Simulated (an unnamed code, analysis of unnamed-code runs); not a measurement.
# V_Al (0) in a 54-atom cell of AlAs (F-43m)

Wanted: the geometry of V_Al at charge 0 in AlAs (F-43m), and the states that it brings. We take a cell of 54 host atoms with 1 Al taken out.

Program: the unnamed code. Level of theory: plane-wave PAW DFT, PBE; relaxation and single points of a defect supercell. Results are calculated unless marked as measured.

### 1. The structure

The cell holds 53 atoms: 26 Al and 27 As. Cell: a = 12.150 Å, b = 12.150 Å, c = 12.150 Å, α = 60.0°, β = 60.0°, γ = 60.0°. It derives from AlAs (space group F-43m). Nearest the centre at fractional (0.333, 0.667, 0.667): As30 at 2.48 Å, As34 at 2.48 Å, As18 at 2.48 Å, As35 at 2.48 Å, Al50 at 4.05 Å, Al46 at 4.05 Å, Al23 at 4.05 Å, Al31 at 4.05 Å.

Structure file:

```xyz
53
Lattice="0.0000 8.5915 8.5915 8.5915 0.0000 8.5915 8.5915 8.5915 0.0000" Properties=species:S:1:pos:R:3 pbc="T T T"
Al    0.0000    0.0000    0.0000
As    1.4319    1.4319    1.4319
Al    2.8638    2.8638    0.0000
As    4.2957    4.2957    1.4319
Al    5.7276    5.7276    0.0000
As    7.1596    7.1596    1.4319
Al    2.8638    0.0000    2.8638
As    4.2957    1.4319    4.2957
Al    5.7276    2.8638    2.8638
As    7.1596    4.2957    4.2957
Al    8.5915    5.7276    2.8638
As   10.0234    7.1596    4.2957
Al    5.7276    0.0000    5.7276
As    7.1596    1.4319    7.1596
Al    8.5915    2.8638    5.7276
As   10.0234    4.2957    7.1596
Al   11.4553    5.7276    5.7276
As   12.8872    7.1596    7.1596
Al    0.0000    2.8638    2.8638
As    1.4319    4.2957    4.2957
Al    2.8638    5.7276    2.8638
As    4.2957    7.1596    4.2957
Al    5.7276    8.5915    2.8638
As    7.1596   10.0234    4.2957
Al    2.8638    2.8638    5.7276
As    4.2957    4.2957    7.1596
Al    5.7276    5.7276    5.7276
As    7.1596    7.1596    7.1596
Al    8.5915    8.5915    5.7276
As   10.0234   10.0234    7.1596
Al    5.7276    2.8638    8.5915
As    7.1596    4.2957   10.0234
Al    8.5915    5.7276    8.5915
As   10.0234    7.1596   10.0234
As   12.8872   10.0234   10.0234
Al    0.0000    5.7276    5.7276
As    1.4319    7.1596    7.1596
Al    2.8638    8.5915    5.7276
As    4.2957   10.0234    7.1596
Al    5.7276   11.4553    5.7276
As    7.1596   12.8872    7.1596
Al    2.8638    5.7276    8.5915
As    4.2957    7.1596   10.0234
Al    5.7276    8.5915    8.5915
As    7.1596   10.0234   10.0234
Al    8.5915   11.4553    8.5915
As   10.0234   12.8872   10.0234
Al    5.7276    5.7276   11.4553
As    7.1596    7.1596   12.8872
Al    8.5915    8.5915   11.4553
As   10.0234   10.0234   12.8872
Al   11.4553   11.4553   11.4553
As   12.8872   12.8872   12.8872
```

The host's dielectric constants go in as inputs: 9.51 for the electrons alone, 11.54 with the ions, computed on the host (DFPT, PBEsol, on the r2SCAN cell), and a cell off the functional's own equilibrium shifts the ionic part.

The cell's shortest repeat is 12.2 Å.

Spin is on, and the cell's moment is fixed at 1 μB.

### 2. Relaxation, PBE

Each atom starts 0.05 Å or so off its site in a random direction: a symmetric start keeps its symmetry, and would miss off-centre moves and Jahn–Teller distortions. Forces are taken at the zone centre alone. The electron count is odd, so at least one spin is unpaired; this run locks the moment at 1 μB.

q0_M1.relax_smeared/input.yaml reads:

```yaml
crystal:
  lattice:
    - [0.0, 2.86382453, 2.86382453]
    - [2.86382453, 0.0, 2.86382453]
    - [2.86382453, 2.86382453, 0.0]
  atoms:
    - { symbol: Al, position: [0.0, 0.0, 0.0] }
    - { symbol: As, position: [0.25, 0.25, 0.25] }
  supercell: [3, 3, 3]
  defects: [{ vacancy: 34 }]
basis:
  ecutwfc: 420
  xc_grid: 2
hamiltonian:
  xc: pbe
  pseudopotentials: { kind: paw, paw: { folder: soft_1 } }
kpoints:
  mp_grid: { grid: [1, 1, 1] }
magnetization:
  spin_polarized: true
  initial_magnetization: 1
  spin_locking: { lock_magnetization: hard }
scf:
  occupations: { method: fermi_dirac, width: 0.01 }
  max_iter: 100
output:
  forces: true
  charged_corrections: { epsilon: 9.51, static_epsilon: 11.54 }
relax:
  f_tol: 0.01
  max_steps: 80
  random_displacement: { amplitude: 0.05, seed: 8930 }
checkpoint:
  write: "../q0_M1.relax_smeared.run"
  compress: false
  write_wavefunctions: true
  write_every: 100000
```

Started as:

```
dft run input.yaml --threads 4 --pin off --max-ram 7536MiB --backend cpu --events-out ev --progress --plain --runs-dir out
```

Numbers of over 12 decimals in the logs are rounded to 6 here.

Log:

```text
[... repeated set-up lines and file paths are left out, and long positions are rounded to six places ...]
Engine: dft, aarch64-unknown-linux-gnu
Pseudopotentials: kind: paw
Pseudopotential: Al, paw, valence charge 3, recommended cutoff 420 eV (normal), soft_1/Al.paw
Pseudopotential: As, paw, valence charge 15, recommended cutoff 420 eV (normal), soft_1/As.paw
Functional definition: PBE
  parameter kappa = 0.804
  parameter beta = 0.066725
  exchange = pbe_x(kappa = kappa, mu = beta*pi^2/3)
  correlation = pbe_c(beta = beta)
Crystal: 53 atoms, lattice volume = 1268.332 Å³
Basis set: ecut = 420 eV, 24933 PW (Γ), exchange–correlation on 180×180×180 points (8 copies of the dense FFT grid, shifted against one another)
Bands: 295, of which v1, the nominal top of the filled ones, is band 242 counted from 1 (241 counted from 0)
Symmetry: 1 space group operations
k-points: 1
Non-local potential: Al, projectors of the file, l = 0: 2, l = 1: 2, l = 2: 1
Non-local potential: As, projectors of the file, l = 0: 2, l = 1: 2, l = 2: 3, l = 3: 1
PAW form: soft (Blöchl's): semilocal exchange-correlation on the pseudo side does not see the compensation charge
PAW one-centre angular grid: Al, 110 points (default); XC on 64 Gauss nodes
PAW one-centre angular grid: As, 590 points (default); XC on 64 Gauss nodes
Initial density: superposition of atomic densities (chi_scale 0.1, normalization cell)
Starting moments: Σ|m| = 1 μB on 53 of 53 sites
Initial wavefunctions: pseudopotential atomic-orbital guess
Functional: x = pbe(κ = 0.804, μ = 0.219515), c = pbe(β = 0.066725)
SCF iter   1: F=—  HF=-145108.734094 eV  |F-HF|=—  |Δ(HF+E_count)|=         —  Δρ=2.02e-2 (↑2.02e-2 ↓1.99e-2)  dr2=2.90e1  dr2_m=4.58e-2  M=1.000 μB ∫|m|=1.014 μB  β_m=0.30  ethr=3.10e-3  ⟨swp⟩=5.0  Hψ=2064  notcnv=0  defer=76
preconditioner: auto → Resta (q_TF=auto, 2.323 Å⁻¹)  ε∞=4.5  [insulator: Δε(μ)=0.030 eV  Ē_g=8.121 eV  σ=0.010 eV  W_gap=0.63  n_scr=282 (ndim 8)  ℏωp=15.2 eV  f_vac=0.000  D(μ)=43.59/eV (n_scr^D=330)  ε∞_Penn≈4.5]
spin=Collinear: Resta preconditioning applied to the charge; magnetization (m = ρ↑ − ρ↓) channel mixes plain (no charge-response kernel on spin).
SCF iter   2: F=—  HF=-145105.624466 eV  |F-HF|=—  |Δ(HF+E_count)|=    3.11e0  Δρ=1.54e-2 (↑1.54e-2 ↓1.52e-2)  dr2=1.75e1  dr2_m=3.51e-2  M=1.000 μB ∫|m|=1.040 μB  β_m=0.59  ethr=3.10e-3  ⟨swp⟩=2.0  Hψ=692  notcnv=0  defer=90
SCF iter   3: F=—  HF=-145103.668301 eV  |F-HF|=—  |Δ(HF+E_count)|=    1.96e0  Δρ=9.11e-3 (↑9.11e-3 ↓9.09e-3)  dr2=9.42e0  dr2_m=7.61e-3  M=1.000 μB ∫|m|=1.100 μB  β_m=0.67  ethr=3.10e-3  ⟨swp⟩=3.0  Hψ=692  notcnv=0  defer=90
SCF iter   4: F=—  HF=-145102.744133 eV  |F-HF|=—  |Δ(HF+E_count)|=   9.24e-1  Δρ=4.55e-3 (↑4.55e-3 ↓4.24e-3)  dr2=3.47e0  dr2_m=1.09e-3  M=1.000 μB ∫|m|=1.313 μB  β_m=0.68  ethr=1.95e-3  ⟨swp⟩=2.5  Hψ=698  notcnv=0  defer=90
SCF iter   5: F=—  HF=-145102.457732 eV  |F-HF|=—  |Δ(HF+E_count)|=   2.86e-1  Δρ=3.37e-3 (↑3.37e-3 ↓3.17e-3)  dr2=2.04e0  dr2_m=1.66e-3  M=1.000 μB ∫|m|=1.501 μB  β_m=0.82  ethr=7.19e-4  ⟨swp⟩=2.0  Hψ=523  notcnv=0  defer=90
SCF iter   6: F=—  HF=-145102.380010 eV  |F-HF|=—  |Δ(HF+E_count)|=   7.77e-2  Δρ=2.26e-3 (↑2.26e-3 ↓2.09e-3)  dr2=8.17e-1  dr2_m=6.37e-3  M=1.000 μB ∫|m|=1.991 μB  β_m=0.70  ethr=4.22e-4  ⟨swp⟩=3.0  Hψ=683  notcnv=0  defer=90
SCF iter   7: F=—  HF=-145102.361606 eV  |F-HF|=—  |Δ(HF+E_count)|=   1.84e-2  Δρ=1.24e-3 (↑1.21e-3 ↓1.24e-3)  dr2=1.84e-1  dr2_m=5.85e-3  M=1.000 μB ∫|m|=2.186 μB  β_m=0.85  ethr=1.69e-4  ⟨swp⟩=2.0  Hψ=596  notcnv=0  defer=90
SCF iter   8: F=—  HF=-145102.373424 eV  |F-HF|=—  |Δ(HF+E_count)|=   1.18e-2  Δρ=3.21e-4 (↑2.50e-4 ↓3.21e-4)  dr2=8.63e-3  dr2_m=4.12e-4  M=1.000 μB ∫|m|=2.334 μB  β_m=0.86  ethr=3.82e-5  ⟨swp⟩=2.0  Hψ=990  notcnv=0  defer=90
SCF iter   9: F=—  HF=-145102.374695 eV  |F-HF|=—  |Δ(HF+E_count)|=   1.27e-3  Δρ=3.42e-4 (↑3.42e-4 ↓1.32e-4)  dr2=9.67e-3  dr2_m=2.05e-4  M=1.000 μB ∫|m|=2.364 μB  β_m=0.86  ethr=1.79e-6  ⟨swp⟩=2.5  Hψ=1069  notcnv=0  defer=90
SCF iter  10: F=—  HF=-145102.374276 eV  |F-HF|=—  |Δ(HF+E_count)|=   4.19e-4  Δρ=2.13e-4 (↑2.13e-4 ↓7.19e-5)  dr2=1.23e-3  dr2_m=2.25e-4  M=1.000 μB ∫|m|=2.363 μB  β_m=0.93  ethr=1.79e-6  ⟨swp⟩=2.0  Hψ=962  notcnv=0  defer=90
SCF iter  11: F=—  HF=-145102.376304 eV  |F-HF|=—  |Δ(HF+E_count)|=   2.03e-3  Δρ=2.54e-4 (↑2.54e-4 ↓1.85e-4)  dr2=3.69e-4  dr2_m=5.52e-4  M=1.000 μB ∫|m|=2.374 μB  β_m=0.92  ethr=2.54e-7  ⟨swp⟩=3.0  Hψ=1013  notcnv=0  defer=90
SCF iter  12: F=-145102.388358 eV  HF=-145102.385763 eV  |F-HF|=2.60e-3  |Δ(HF+E_count)|=   9.46e-3  Δρ=4.39e-4 (↑3.60e-4 ↓4.39e-4)  dr2=1.10e-3  dr2_m=1.80e-3  M=1.000 μB ∫|m|=2.425 μB  β_m=0.65  ethr=7.64e-8  ⟨swp⟩=4.0  Hψ=1191  notcnv=0  defer=90  recentre
SCF iter  13: F=-145102.389206 eV  HF=-145102.386198 eV  |F-HF|=3.01e-3  |Δ(HF+E_count)|=   4.35e-4  Δρ=4.23e-4 (↑4.23e-4 ↓3.60e-4)  dr2=5.04e-4  dr2_m=1.76e-3  M=1.000 μB ∫|m|=2.419 μB  β_m=0.45  ethr=7.64e-8  ⟨swp⟩=2.5  Hψ=984  notcnv=0  defer=90
SCF iter  14: F=-145102.401507 eV  HF=-145102.398921 eV  |F-HF|=2.59e-3  |Δ(HF+E_count)|=   1.27e-2  Δρ=4.27e-4 (↑3.84e-4 ↓4.27e-4)  dr2=1.39e-3  dr2_m=1.84e-3  M=1.000 μB ∫|m|=2.517 μB  β_m=0.58  ethr=7.64e-8  ⟨swp⟩=4.0  Hψ=1189  notcnv=0  defer=90
SCF iter  15: F=-145102.412325 eV  HF=-145102.411341 eV  |F-HF|=9.83e-4  |Δ(HF+E_count)|=   1.24e-2  Δρ=2.14e-4 (↑2.14e-4 ↓2.10e-4)  dr2=2.67e-4  dr2_m=4.94e-4  M=1.000 μB ∫|m|=2.569 μB  β_m=1.00  ethr=7.64e-8  ⟨swp⟩=4.5  Hψ=1397  notcnv=0  defer=90
SCF iter  16: F=-145102.412590 eV  HF=-145102.411911 eV  |F-HF|=6.79e-4  |Δ(HF+E_count)|=   5.70e-4  Δρ=2.10e-4 (↑2.10e-4 ↓1.92e-4)  dr2=2.62e-4  dr2_m=4.53e-4  M=1.000 μB ∫|m|=2.570 μB  β_m=0.14  ethr=5.52e-8  ⟨swp⟩=3.0  Hψ=1026  notcnv=0  defer=90
SCF iter  17: F=-145102.412778 eV  HF=-145102.412800 eV  |F-HF|=2.23e-5  |Δ(HF+E_count)|=   8.89e-4  Δρ=1.58e-4 (↑1.58e-4 ↓8.10e-5)  dr2=5.24e-4  dr2_m=1.44e-4  M=1.000 μB ∫|m|=2.611 μB  β_m=0.14  ethr=5.42e-8  ⟨swp⟩=4.0  Hψ=1285  notcnv=0  defer=90
SCF iter  18: F=-145102.408444 eV  HF=-145102.407049 eV  |F-HF|=1.40e-3  |Δ(HF+E_count)|=   5.75e-3  Δρ=4.95e-4 (↑4.95e-4 ↓3.29e-4)  dr2=2.56e-3  dr2_m=1.91e-3  M=1.000 μB ∫|m|=2.655 μB  β_m=0.60  ethr=5.42e-8  ⟨swp⟩=4.0  Hψ=1184  notcnv=0  defer=90  recentre
SCF iter  19: F=-145102.413539 eV  HF=-145102.413551 eV  |F-HF|=1.18e-5  |Δ(HF+E_count)|=   6.50e-3  Δρ=3.75e-5 (↑3.75e-5 ↓2.80e-5)  dr2=6.82e-5  dr2_m=7.12e-6  M=1.000 μB ∫|m|=2.605 μB  β_m=0.59  ethr=5.42e-8  ⟨swp⟩=4.0  Hψ=1289  notcnv=0  defer=90
[...]
relax step   1: F+E_penalty+E_count = -145102.41361036 eV  Δ(F+E_penalty+E_count) = +0.000e0 eV  max|allowed force component| = 8.179e-1 eV/Å  Δτ_max = 0.0000 Å  (23 SCF iters, dr2 threshold 2.50e-6 eV, accepted)
[... the SCF cycles and remarks between the steps are left out from here to the last step ...]
relax step   2: F+E_penalty+E_count = -145103.04742482 eV  Δ(F+E_penalty+E_count) = -6.338e-1 eV  max|allowed force component| = 2.560e-1 eV/Å  Δτ_max = 0.1947 Å  (7 SCF iters, dr2 threshold 4.18e-5 eV, accepted)
relax step   3: F+E_penalty+E_count = -145103.08950016 eV  Δ(F+E_penalty+E_count) = -4.208e-2 eV  max|allowed force component| = 9.424e-2 eV/Å  Δτ_max = 0.2000 Å  (8 SCF iters, dr2 threshold 4.10e-6 eV, accepted)
relax step   4: F+E_penalty+E_count = -145103.09777283 eV  Δ(F+E_penalty+E_count) = -8.273e-3 eV  max|allowed force component| = 5.424e-2 eV/Å  Δτ_max = 0.1895 Å  (8 SCF iters, dr2 threshold 8.70e-7 eV, accepted)
relax step   5: F+E_penalty+E_count = -145103.08552451 eV  Δ(F+E_penalty+E_count) = +1.225e-2 eV  max|allowed force component| = 7.458e-2 eV/Å  Δτ_max = 0.2000 Å  (9 SCF iters, dr2 threshold 3.99e-7 eV, rejected (line search))
SCF iter   1: F=—  HF=-145103.094800 eV  |F-HF|=—  |Δ(HF+E_count)|=         —  Δρ=9.02e-4 (↑9.02e-4 ↓7.46e-4)  dr2=2.83e-2  dr2_m=4.02e-3  M=1.000 μB ∫|m|=2.719 μB  β_m=0.30  ethr=5.74e-5  ⟨swp⟩=7.0  Hψ=1928  notcnv=0  defer=12
SCF iter   2: F=—  HF=-145103.096785 eV  |F-HF|=—  |Δ(HF+E_count)|=   1.98e-3  Δρ=6.48e-4 (↑6.48e-4 ↓5.49e-4)  dr2=1.39e-2  dr2_m=2.19e-3  M=1.000 μB ∫|m|=2.718 μB  β_m=0.65  ethr=5.86e-6  ⟨swp⟩=2.5  Hψ=848  notcnv=0  defer=71
SCF iter   3: F=—  HF=-145103.101184 eV  |F-HF|=—  |Δ(HF+E_count)|=   4.40e-3  Δρ=8.86e-5 (↑8.42e-5 ↓8.86e-5)  dr2=2.86e-4  dr2_m=3.40e-5  M=1.000 μB ∫|m|=2.718 μB  β_m=0.78  ethr=2.89e-6  ⟨swp⟩=3.0  Hψ=1003  notcnv=0  defer=71
SCF iter   4: F=—  HF=-145103.101369 eV  |F-HF|=—  |Δ(HF+E_count)|=   1.85e-4  Δρ=2.83e-5 (↑2.52e-5 ↓2.83e-5)  dr2=6.82e-5  dr2_m=2.06e-6  M=1.000 μB ∫|m|=2.718 μB  β_m=0.71  ethr=5.92e-8  ⟨swp⟩=2.5  Hψ=985  notcnv=0  defer=71
SCF iter   5: F=—  HF=-145103.101674 eV  |F-HF|=—  |Δ(HF+E_count)|=   3.05e-4  Δρ=1.18e-5 (↑1.08e-5 ↓1.18e-5)  dr2=9.37e-6  dr2_m=3.93e-7  M=1.000 μB ∫|m|=2.717 μB  β_m=0.82  ethr=1.41e-8  ⟨swp⟩=2.5  Hψ=984  notcnv=0  defer=71
SCF iter   6: F=—  HF=-145103.101678 eV  |F-HF|=—  |Δ(HF+E_count)|=   4.18e-6  Δρ=4.91e-6 (↑4.55e-6 ↓4.91e-6)  dr2=2.05e-6  dr2_m=2.95e-8  M=1.000 μB ∫|m|=2.717 μB  β_m=0.84  ethr=1.94e-9  ⟨swp⟩=2.0  Hψ=983  notcnv=0  defer=71
SCF iter   7: F=—  HF=-145103.101679 eV  |F-HF|=—  |Δ(HF+E_count)|=   9.01e-7  Δρ=2.11e-6 (↑1.73e-6 ↓2.11e-6)  dr2=4.51e-7  dr2_m=6.39e-9  M=1.000 μB ∫|m|=2.717 μB  β_m=0.77  ethr=4.25e-10  ⟨swp⟩=2.0  Hψ=983  notcnv=0  defer=71
iter 8 did not close the SCF: its close was put off for a magnetic moment that had not settled (scf_convergence_deferred on its scf_iter line)
SCF iter   8: F=-145103.101679 eV  HF=-145103.101679 eV  |F-HF|=4.38e-8  |Δ(HF+E_count)|=   6.66e-8  Δρ=7.40e-7 (↑7.40e-7 ↓7.40e-7)  dr2=3.36e-8  dr2_m=1.73e-9  M=1.000 μB ∫|m|=2.717 μB  β_m=0.86  ethr=2.07e-11  ⟨swp⟩=4.0  Hψ=2047  notcnv=0
SCF iter   9: F=-145103.101679 eV  HF=-145103.101679 eV  |F-HF|=5.24e-9  |Δ(HF+E_count)|=   5.13e-8  Δρ=3.27e-7 (↑2.76e-7 ↓3.27e-7)  dr2=4.88e-9  dr2_m=3.22e-10  M=1.000 μB ∫|m|=2.717 μB  ethr=6.95e-12  ⟨swp⟩=1.5  Hψ=1582  notcnv=0
SCF 6 converged in 9 iterations: F = -145103.101679 eV  dr2 = 4.88e-9
relax step   6: F+E_penalty+E_count = -145103.10167924 eV  Δ(F+E_penalty+E_count) = -3.906e-3 eV  max|allowed force component| = 7.687e-3 eV/Å  Δτ_max = 0.0747 Å  (9 SCF iters, accepted)
NSCF: frozen V_eff on 1 k-points
the band table was solved once a step of the walk had ended and its energy, with any forces and stress, was formed, with the checks that follow a solve (2215 applications of the Hamiltonian). They found nothing against the state; [...]
SCF converged after 9 iterations
Stability checked in part: among states of this total moment the steps that led to this state did not find it unstable. No probe was made; neither looks for a lower state of another moment (fixed_total_moment; see scf.lower_state_search)
Magnetization: 1.0000 μB (242.0000 up, 241.0000 down)
Absolute magnetization: 2.7215 μB (∫|ρ↑−ρ↓|, with the PAW one-centre terms)
Spin contamination: 1.0075 ħ² per cell (⟨S²⟩ above its minimum at these occupations)
Per-site moments (μB) at R_I (Å): [(0.000161938, 1.022755), (0.00083616, 1.021395), (-0.000100207, 1.022985), [... 50 left out ...]
Free energy (F): -145103.101679 eV
Harris-Foulkes:  -145103.101679 eV  (|F-HF|=5.24e-9)
Internal energy: -145103.101679 eV  (E = F + TS)
E sigma→0 (E₀):  -145103.101679 eV
Fermi energy:    6.145180 (↑ 6.122030, ↓ 6.146091) eV
--- Per-component energies (eV) ---
  E_band       = -7490.516161
  E_kinetic    = 3246.382704
  E_local      = -65344.459765  (includes V_loc(G=0)·N_el)
  E_nonlocal   = -10362.374096
  E_hartree    = 35424.621659
  E_xc         = -2879.035332
  E_vxc        = -2747.356138  (∫ρ·V_xc dr)
  E_paw        = -66573.080130  (= ΣΔE_a)
  E_vpaw       = -3131.950910  (= ΣTr[D̂ρ^β])
  E_aug_tail   = -0.000167  (compensation charges beyond the density's cutoff)
  E_ewald      = -38615.156552
  E_smearing   = -0.000000  (= −TS)
  E_closure    = -0.000000  (closes the sum)
  Σ components = -145103.101679   (vs F -145103.101679, Δ=0.00e0)
--- Forces (eV/Å), atoms counted from 1 ---
  atom   1  Al    -0.00186693     0.00194357    -0.00190542
  atom   2  As    -0.00340522    -0.00002426     0.00434717
  [... 2 atoms left out ...]
  atom   5  Al     0.00236225    -0.00179577     0.00388405
  [... 12 atoms left out ...]
  atom  18  As    -0.00260560    -0.00373328     0.00186249
  [... 4 atoms left out ...]
  atom  23  Al     0.00159867    -0.00462504     0.00056708
  [... 1 atom left out ...]
  atom  25  Al     0.00601164     0.00186822    -0.00108979
  [... 4 atoms left out ...]
  atom  30  As    -0.00188928    -0.00277559     0.00211527
  atom  31  Al     0.00047755     0.00138108    -0.00467608
  [... 2 atoms left out ...]
  atom  34  As     0.00152757     0.00122184    -0.00253590
  atom  35  As    -0.00245739    -0.00255686     0.00368649
  [... 10 atoms left out ...]
  atom  46  Al    -0.00063568     0.00290578     0.00379613
  [... 5 atoms left out ...]
  atom  52  Al    -0.00357068     0.00240287    -0.00021257
  [... 1 atom left out ...]
  max |Σ_I F_I| component: 1.26e-5 eV/Å
--- Band table (eV) ---
  k-point 0 ↑: bands = ["-28.7467", "-28.7343", "-28.7343", "-28.7227", [... 287 left out ...] "10.6898", "11.1497", "11.1499", "11.1558"]
  k-point 0 ↓: bands = ["-28.8495", "-28.8139", "-28.8139", "-28.7141", [... 287 left out ...] "10.7130", "11.1778", "11.1779", "11.1941"]
--- Relaxed structure (6 steps of the walk, 5 accepted, 0 SCFs on fresh bases) ---
  F+E_penalty+E_count = -145103.10167924 eV   max|allowed force component| = 7.687e-3 eV/Å
  atoms:
    - { symbol: Al, position: [0.000138, -0.000553, 0.000261] }
    - { symbol: As, position: [0.082730, 0.083282, 0.084029] }
    [... 2 atoms left out ...]
    - { symbol: Al, position: [0.000756, -0.000436, 0.667042] }
    [... 12 atoms left out ...]
    - { symbol: As, position: [0.073562, 0.753203, 0.753376] }
    [... 4 atoms left out ...]
    - { symbol: Al, position: [0.332634, -0.000390, 0.667049] }
    [... 1 atom left out ...]
    - { symbol: Al, position: [0.333080, 0.334186, -0.000378] }
    [... 4 atoms left out ...]
    - { symbol: As, position: [0.419971, 0.406631, 0.753439] }
    - { symbol: Al, position: [0.333064, 0.666428, -0.000345] }
    [... 2 atoms left out ...]
    - { symbol: As, position: [0.424462, 0.757773, 0.393352] }
    - { symbol: As, position: [0.419929, 0.753253, 0.753461] }
    [... 10 atoms left out ...]
    - { symbol: Al, position: [0.666313, 0.334047, 0.667016] }
    [... 5 atoms left out ...]
    - { symbol: Al, position: [0.666294, 0.665979, 0.667018] }
    [... 1 atom left out ...]
```

Elapsed: 2.4 min, on 4 threads of Arm Neoverse V2, shared host; peak memory 2.5 GiB.

Relaxation path:

| step | energy less that of the first step (eV) | largest force component (eV/Å) |
| --- | --- | --- |
| 1 | 0.0000 | 0.8179 |
| 2 | -0.6338 | 0.2560 |
| 3 | -0.6759 | 0.0942 |
| 4 | -0.6842 | 0.0542 |
| 5 | -0.6719 | 0.0746 |
| 6 | -0.6881 | 0.0077 |

Relaxation step 5 was tried and not accepted.

The atoms that moved most (Å, from the sites as typed, ahead of the random displacement):

| atom | dx | dy | dz | length |
| --- | --- | --- | --- | --- |
| As34 | -0.134 | -0.134 | 0.134 | 0.232 |
| As30 | -0.057 | 0.058 | -0.058 | 0.099 |
| As35 | 0.057 | 0.058 | 0.056 | 0.099 |
| As18 | 0.056 | -0.055 | -0.056 | 0.097 |
| Al50 | -0.015 | 0.024 | 0.015 | 0.032 |
| Al21 | 0.024 | -0.015 | 0.014 | 0.032 |
| Al33 | -0.014 | -0.015 | -0.024 | 0.032 |
| Al19 | 0.007 | -0.004 | -0.007 | 0.010 |

The largest force component ends at 0.0077 eV/Å, within the tolerance of 0.01 eV/Å. The energy fell by 0.69 eV, counted from the randomly displaced start.

Neighbours of the ideal centre at the end:

| atom | distance (Å) |
| --- | --- |
| As18 | 2.577 |
| As35 | 2.579 |
| As30 | 2.580 |
| As34 | 2.711 |
| Al13 | 4.042 |
| Al25 | 4.043 |
| Al31 | 4.043 |
| Al5 | 4.043 |
| Al17 | 4.043 |
| Al23 | 4.043 |
| Al29 | 4.043 |
| Al52 | 4.043 |
| Al46 | 4.044 |
| Al33 | 4.070 |
| Al21 | 4.070 |
| Al50 | 4.071 |

(Part 1 of 2 ends here.)

[Logs are printed without paths, hosts, clocks, repeated set-up lines and the standing remarks that a program may print on its own settings, such as how far it seeks lower states.]

[Hosts, paths, dates, database ids (printed as entryN), source tags and the programs' standing remarks are cut or masked in the printed files.]

[A defect's name tells the site on which it was built; relaxed atoms can leave that site.]

[For some hosts the program warned that the k-mesh of the response run may be too coarse for force constants and the static dielectric constant; such warnings are not shown here.]
